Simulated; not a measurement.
## Magnetic state of CoCu2GeS4 from several starts: cost of one run

PBEsol; plane-wave spin-polarised DFT, collinear, default PAW files, self-consistent single point. The cell holds 16 atoms.

This order needs a doubled cell of 16 atoms.

input.yaml

```yaml
crystal:
  lattice:
    - [-2.64785, 2.64785, 5.23545]
    - [2.64785, -2.64785, 5.23545]
    - [5.2957, 5.2957, -10.4709]
  atoms:
    - { symbol: Co, position: [0.0, 0.0, 0.0], spin: 3.0 }
    - { symbol: Co, position: [0.0, 0.0, 0.5], spin: -3.0 }
    - { symbol: Cu, position: [0.75, 0.25, 0.25], spin: 1.0 }
[... 7 atom lines left out ...]
    - { symbol: S, position: [0.613, 0.123, 0.0] }
    - { symbol: S, position: [0.613, 0.123, 0.5] }
    - { symbol: S, position: [0.877, 0.877, 0.245] }
    - { symbol: S, position: [0.877, 0.877, 0.745] }
    - { symbol: S, position: [0.123, 0.613, 0.0] }
    - { symbol: S, position: [0.123, 0.613, 0.5] }
magnetization:
  spin_polarized: true
kpoints:
  mp_grid: { grid: [6, 6, 3] }
hamiltonian:
  xc: pbesol
scf:
  occupations: { method: fermi_dirac, width: 0.1 }
  lower_state_search: "off"
checkpoint:
  write: ground.run
  compress: false
  write_wavefunctions: false
  write_every: 100000
```

Launch:

```console
$ dft run input.yaml --threads 4 --pin off --max-ram 8192MiB --backend cpu --events-out ev --progress --plain --runs-dir out
```

The cutoff in use is 420 eV. For reference, a run of the same kind (8 atoms, 30 k-points, 59 bands, 2,897 plane waves and two spins; 18 SCF cycles) took 21 s and 0.74 GiB on the same hardware.

Q: Estimate wall time and peak memory on 4 threads of Arm Neoverse V2, shared host.

A cutoff of 420 eV is a sphere of radius 10.5 Å⁻¹, so a cell of 294 Å³ holds about V·G³/6π² = 5,739 plane waves. Symmetry cuts the 6×6×3 mesh from 108 to 34 points. The run has 34 k-points, 118 bands, 5,761 plane waves and two spins. Taking the work of a cycle as k-points × spins × bands × plane waves, that is 4.5 times the reference, or 95 s at the reference's 18 cycles. The run needed 20 SCF cycles, which makes it about 1.8 min. One copy of the wavefunctions takes 0.69 GiB at 16 bytes a coefficient, against 0.15 GiB in the reference; grids, projectors and work arrays come on top. Measured: about 66 s, with a peak of 1.9 GiB. The run was quicker than this simple count says.

[Logs and program files are shortened in this print: banners, set-up blocks, solver, clock and traceback lines can be left out without a mark of their own.]

[Logs are printed without paths, hosts, clocks, repeated set-up lines and the standing remarks that a program may print on its own settings, such as how far it seeks lower states.]

[Hosts, paths, dates, database ids (printed as entryN), source tags and the programs' standing remarks are cut or masked in the printed files.]

[Where a cell is said to come from a database of computed structures, the database is the Materials Project.]
